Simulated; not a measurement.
# O_i (6-fold void) in Li3VO4 (Pmn2_1), charge −1, part 2 of 2

How does the lattice of Li3VO4 (Pmn2_1) respond to O_i (6-fold void) at charge −1, and which states lie at the filling edge? The model is a cell of 64 host atoms with 1 O put in.

Plane-wave PAW DFT, PBEsol; relaxation and single points of a defect supercell at fixed charge in a uniform background.

So far: Set-up; Geometry, PBEsol.

### Step 2. Geometry, PBEsol (continued)

Level of this step: plane-wave PAW DFT, PBEsol; relaxation of all atoms of a defect supercell at fixed charge in a uniform background.

Step by step:

```
step  energy less that of the first step (eV)  largest force component (eV/Å)
   1                                   0.0000                          4.2627
   2                                  -2.4080                          1.8971
   3                                  -3.3023                          0.5645
   4                                  -3.4652                          0.7284
   5                                  -3.7039                          0.8401
   6                                  -3.9216                          0.3243
   7                                  -4.0658                          0.3155
   8                                  -4.0655                          0.6762
   9                                  -4.1271                          0.1646
  10                                  -4.1154                          0.2636
  11                                  -4.1325                          0.0700
  12                                  -4.1259                          0.2696
  13                                  -4.1340                          0.0258
  14                                  -4.1335                          0.0614
  15                                  -4.1343                          0.0224
  16                                  -4.1344                          0.0115
```

Relaxation steps 8, 10, 12, 14 were tried and not accepted.

The atoms that moved most (Å, from the sites as typed, ahead of the random displacement, the mean shift of all atoms taken out):

```
atom      dx      dy      dz  length
 O65  -0.155  -0.187  -0.429   0.493
 O42  -0.281  -0.176  -0.273   0.429
 O33   0.304  -0.173  -0.194   0.400
Li23  -0.035  -0.198  -0.137   0.243
Li18  -0.174  -0.108  -0.055   0.212
Li17   0.160  -0.110  -0.080   0.210
 O57   0.027   0.197  -0.061   0.208
Li12  -0.025  -0.003   0.173   0.175
```

The largest force component ends at 0.0115 eV/Å, within the tolerance of 0.02 eV/Å. The energy fell by 4.13 eV, counted from the randomly displaced start.

Neighbours of O65 at the end:

```
atom  distance (Å)
 V25         1.886
 Li9         1.961
Li14         2.012
 O42         2.034
 Li5         2.159
Li23         2.161
 Li1         2.213
 O33         2.264
```

### Step 3. Levels and charges at this geometry

The relaxed structure is kept and the sampling changed to a 2×2×2 shifted mesh. This run also reports how far each state near the gap is spread, and the spin density at the nuclei.

The sampling is now a 2×2×2 shifted mesh.

Input file qm1_M1.point/input.yaml:

```yaml
crystal:
  checkpoint: "../qm1_M1.relax.run"
  host: checkpoint
total_charge: -1
basis:
  ecutwfc: 420
  xc_grid: 2
hamiltonian:
  xc: pbesol
kpoints:
  mp_grid: { grid: [2, 2, 2], shift: [0.5, 0.5, 0.5] }
magnetization:
  spin_polarized: true
  initial_magnetization: 1
  spin_locking: { lock_magnetization: hard }
scf:
  occupations: { method: fermi_dirac, width: 0.01 }
  max_iter: 60
output:
  forces: true
  eigenvalues: true
  charged_corrections:
    epsilon: [3.25, 3.13, 3.33]
    static_epsilon: [6.65, 6.29, 7.7]
    defect_position: [0.414178, 0.165194, 0.248984]
  eigenstates: { localisation: true }
  populations: true
  efg: {}
checkpoint:
  read: "../qm1_M1.relax.run"
  write: "../qm1_M1.point.run"
  compress: false
  write_wavefunctions: false
  write_every: 100000
```

The run is started by

```sh
$ dft run input.yaml --threads 4 --pin off --max-ram 7536MiB --backend cpu --events-out ev --progress --plain --runs-dir out
```

Numbers of over 12 decimals in the logs are rounded to 6 here.

Output:

```text
[...]
crystal.checkpoint: the structure is that of <dir>, a `relax` run, at its step 16: its result, under pbesol at a charge of -1 e; 65 atoms read, 0 with a starting moment; crystal.structure_sha256 for this input is
[...]
Crystal: 65 atoms, lattice volume = 670.475 Å³
Basis set: ecut = 420 eV, 13091 PW (Γ), exchange–correlation on 144×144×144 points (8 copies of the dense FFT grid, shifted against one another)
Bands: 253, of which v1, the nominal top of the filled ones, is band 188 counted from 1 (187 counted from 0)
Symmetry: 1 space group operations
[...]
k-points: 4 of 8 (time reversal used)
[...]
Stability of the state it starts from, as read at its close in the collinear treatment: not read negative (Ritz values of 1 − χ₀K, real part plus size of imaginary part, from 0.96 to 0.99, by its mixing steps under no symmetry); [...]
Starting moments: Σ|m| = 1 μB on 65 of 65 sites; this step starts from the density that it was given
[...]
iter 1 solved again at ethr=1.86e-7 eV; its pass at ethr=3.10e-3 eV (dr2=6.96e-4 eV) is discarded
[...]
SCF iter   7: F=-46524.362191 eV  HF=-46524.362191 eV  |F-HF|=4.93e-8  |Δ(HF+E_count)|=   3.16e-8  Δρ=1.92e-6 (↑1.44e-6 ↓1.92e-6)  dr2=8.72e-8  dr2_m=1.52e-9  M=1.000 μB ∫|m|=1.121 μB  ethr=2.67e-11  ⟨swp⟩=2.1  Hψ=5476  notcnv=0
SCF 1 converged in 7 iterations: F = -46524.362191 eV  dr2 = 8.72e-8
[...]
SCF converged after 7 iterations
[...]
Magnetization: 1.0000 μB (188.0000 up, 187.0000 down)
Absolute magnetization: 1.1260 μB (∫|ρ↑−ρ↓|, with the PAW one-centre terms)
[...]
Per-site moments (μB) at R_I (Å): [(0.000522009, 0.816557), (5.245231660240684e-6, 0.801773), (2.4639199401608715e-5, 0.793700), [... 62 left out ...]
Free energy (F): -46524.362191 eV
[...]
Internal energy: -46524.362191 eV  (E = F + TS)
E sigma→0 (E₀):  -46524.362191 eV
Fermi energy:    5.101807 (↑ 5.870479, ↓ 4.898722) eV
[...]
--- Forces (eV/Å), atoms counted from 1 ---
  atom   1  Li     0.00432634     0.00190057    -0.00071862
  atom   2  Li     0.00215084     0.00167198     0.00134992
  [... 2 atoms left out ...]
  atom   5  Li    -0.00166593    -0.00237896    -0.00184742
  [... 3 atoms left out ...]
  atom   9  Li    -0.00248416    -0.00130657     0.00325292
  [... 4 atoms left out ...]
  atom  14  Li    -0.00778183     0.00399228    -0.00271254
  [... 8 atoms left out ...]
  atom  23  Li    -0.00082406     0.00270329    -0.00100700
  [... 1 atom left out ...]
  atom  25  V      0.01223628    -0.00670405    -0.03365313
  [... 7 atoms left out ...]
  atom  33  O      0.00846449    -0.00438164     0.00301467
  [... 8 atoms left out ...]
  atom  42  O     -0.01349269     0.00211016     0.00066479
  [... 4 atoms left out ...]
  atom  47  O     -0.00295711    -0.00322654     0.00067600
  [... 17 atoms left out ...]
  atom  65  O     -0.00077302    -0.01737020     0.00210296
  max |Σ_I F_I| component: 1.10e-4 eV/Å
--- PAW observables at the nuclei: V_zz in 10²¹ V/m², potentials from the cell's mean, atoms counted from 1 ---
  atom   1  Li V_zz =    -0.103132   η = 0.9609   by run symmetry: allowed
            electrostatic potential = -167.795257 V   contact ρ = 93.021488 e/Å³   contact ρ_s (e/Å³): all electrons +0.001001, valence +0.001008
  [... 6 lines on atoms farther from the defect left out ...]
  atom   5  Li V_zz =    +0.050766   η = 0.2393   by run symmetry: allowed
[...]
atom   9  Li V_zz =    -0.120341   η = 0.2200   by run symmetry: allowed
[...]
atom  14  Li V_zz =    +0.094574   η = 0.5477   by run symmetry: allowed
[...]
atom  23  Li V_zz =    -0.033746   η = 0.3537   by run symmetry: allowed
[...]
atom  25  V  V_zz =    +4.585468   η = 0.8781   by run symmetry: allowed
[...]
atom  33  O  V_zz =    -3.520526   η = 0.5259   by run symmetry: allowed
[...]
atom  42  O  V_zz =    +6.406673   η = 0.6948   by run symmetry: allowed
[...]
atom  47  O  V_zz =    +1.379643   η = 0.4053   by run symmetry: allowed
[...]
atom  65  O  V_zz =    +9.891856   η = 0.6576   by run symmetry: allowed
[...]
F Makov-Payne    = n/a  (the rows are of the electrons' constant alone; dft place-levels tells what screens the charge)
[...]
--- Band table (eV; the first three rows and the last of 8) ---
[...]
[... further k-points left out ...]
--- Löwdin populations: 65 sites ---
  site symbol       q [e]    m [muB]
     0     Li      2.2678    -0.0003
     1     Li      2.2641    -0.0001
  [... 2 atoms left out ...]
     4     Li      2.2680    -0.0004
  [... 3 atoms left out ...]
     8     Li      2.2654    -0.0031
  [... 4 atoms left out ...]
    13     Li      2.2674    -0.0032
  [... 8 atoms left out ...]
    22     Li      2.2661    -0.0006
  [... 1 atom left out ...]
    24      V     11.6841    -0.0261
  [... 7 atoms left out ...]
    32      O      6.8401     0.0372
  [... 8 atoms left out ...]
    41      O      6.7674     0.3905
  [... 4 atoms left out ...]
    46      O      6.8084     0.0082
  [... 17 atoms left out ...]
    64      O      6.7156     0.5608
  spilling = 0.006159 (of n_electrons = 375.000000)
```

Elapsed: 86 s, on 4 threads of Arm Neoverse V2, shared host; peak memory 3.7 GiB.

The column dr2 measures how far the density is from self-consistency, as an energy; F and HF (Harris–Foulkes) agree once it is small.

Under PBEsol at a 2×2×2 shifted mesh the largest force component on this structure is 0.04 eV/Å.

From eigenstates.tsv, first k-point; energies on the run's zero. The participation number counts the atoms that a state is spread over, of 65; bands count from 0.

```
spin  band  energy (eV)  occupation  participation  largest share on  share
down   181        3.082        1.00           22.8               O36   0.09
down   182        3.117        1.00           20.2               O43   0.12
down   183        3.191        1.00           16.0               O42   0.17
down   184        3.454        1.00            6.4               O33   0.29
down   185        4.021        1.00            5.7               O33   0.29
down   186        4.077        1.00            5.0               O65   0.33
down   187        5.726        0.00            3.3               O65   0.45
down   188        7.276        0.00            9.3               V29   0.21
down   189        7.299        0.00            7.2               V26   0.30
down   190        7.327        0.00           10.0               V29   0.22
down   191        7.345        0.00           11.5               V29   0.19
  up   182        3.092        1.00           26.5               O57   0.07
  up   183        3.123        1.00           17.9               O36   0.12
  up   184        3.379        1.00            6.3               O33   0.30
  up   185        3.746        1.00            6.5               O33   0.28
  up   186        3.795        1.00            5.3               O65   0.30
  up   187        4.483        1.00            4.0               O65   0.38
  up   188        7.273        0.00            9.6               V29   0.20
  up   189        7.297        0.00            7.2               V26   0.30
  up   190        7.325        0.00            9.5               V29   0.22
  up   191        7.341        0.00           11.4               V32   0.18
  up   192        7.353        0.00            9.5               V30   0.25
```

Under PBEsol at the first k-point of a 2×2×2 shifted mesh, the highest filled state is spin up, spread over 4 of 65 atoms, and the lowest empty one, 1.24 eV above it, is spin down, spread over 3 of 65 atoms.

Valence electrons by atom (Löwdin), nearest atoms first, with the excess over far atoms of the same element, which can also hold differences between inequivalent host sites (the log counts sites from 0):

```
atom  distance from the centre (Å)  electrons  excess
 O65                          0.49      6.716  -0.109
Li23                          1.79      2.266   0.002
 Li5                          1.91      2.268   0.004
 Li9                          1.93      2.265   0.002
 Li1                          2.28      2.268   0.004
 V25                          2.29     11.684  -0.006
Li14                          2.29      2.267   0.004
 O47                          2.42      6.808  -0.016
```

The largest moments in the atoms' spheres: O65 0.47, O42 0.32, O33 0.04, O40 0.01, V25 -0.01, O47 0.01 μB.

Contact couplings A = (2/3) μ0 ge μB gN μN ρs / (2S h), for each element's most abundant magnetic isotope:

```
atom  isotope  distance from the centre (Å)  contact spin density (e/Å³)  A (MHz)
 O42      17O                          2.45                        0.495    -44.5
 O65      17O                          0.49                        0.348    -31.3
 V25      51V                          2.29                       -0.169    -29.5
Li18      7Li                          4.15                       0.0426     11.0
 O33      17O                          2.42                       0.0733     -6.6
 O47      17O                          2.42                       0.0570     -5.1
Li14      7Li                          2.29                      -0.0174     -4.5
 Li9      7Li                          1.93                      -0.0135     -3.5
 O56      17O                          4.78                       0.0384     -3.5
 O37      17O                          2.51                      -0.0154      1.4
```

From the caveats of place-levels on the PBEsol run of this state at a 2×2×2 shifted mesh, each cut to its opening words:

- charge −1 (1 μB): its alignment with the host at atomic sites is doubtful: the mean over the far sites moves by -0.0604 eV from their farther parts to their nearer, more than [...]
- charge −1 (1 μB): the far atoms show a dipole or second moment of the defect's charge, for which the correction takes or leaves out 0.053 eV: further moments aren't read, and [...]
- charge −1 (1 μB): its displacements don't fall off away from the defect: farther atoms stand 0.07 Å off the host's places

### Step 4. What came out

```
charge                                                                 : −1
total moment                                                           : 1.00 μB, locked in the input
energy gained in the first finished relaxation of this state as set up : 4.13 eV, from the start as set up
largest displacement from the places given at the start                : 0.49 Å
neighbours of O65                                                      : V 1.89, Li 1.96, Li 2.01, O 2.03, Li 2.16, Li 2.16, Li 2.21 Å
highest filled state at the first k-point                              : spin up, spread over 4 of 65 atoms
lowest empty state at the first k-point                                : 1.24 eV above it, spin down, spread over 3 of 65 atoms
largest moment in an atom's sphere                                     : 0.47 μB on O65
largest contact hyperfine coupling                                     : -44 MHz (17O, O42)
```

In words: At charge −1 the cell relaxes by 4.13 eV from its start (a figure that depends in part on that start) in its first finished relaxation; after the last one (PBEsol) atoms stand up to 0.49 Å from the places given at the start; at the first k-point the highest filled state is spread over 4 of 65 atoms and the lowest empty one lies 1.24 eV above it. place-levels (PBEsol) holds charge −1 at 1 μB, and puts (0/−1) at 3.01 eV (no change of the lowest state) and (−1/−2) at 2.85 eV (no change of the lowest state) above the valence top, with a gap of 4.05 eV. The energy fell by 4.134 eV from the randomly displaced start; against the sites as typed, O65 ends farthest off, by 0.49 Å, once the mean shift is taken out. Against a neutral run at the same places, place-levels reads the difference in charge as narrow (1.31 Å where it is widest against the cell, wide from 1.34 Å); the carrier so read can be that of either run. Keep in mind: PBEsol makes the gap too small and tends to spread out bound carriers.

[Logs are printed without paths, hosts, clocks, repeated set-up lines and the standing remarks that a program may print on its own settings, such as how far it seeks lower states.]

[Hosts, paths, dates, database ids (printed as entryN), source tags and the programs' standing remarks are cut or masked in the printed files.]

[A defect's name tells the site on which it was built; relaxed atoms can leave that site.]

[For some hosts the program warned that the k-mesh of the response run may be too coarse for force constants and the static dielectric constant; such warnings are not shown here.]
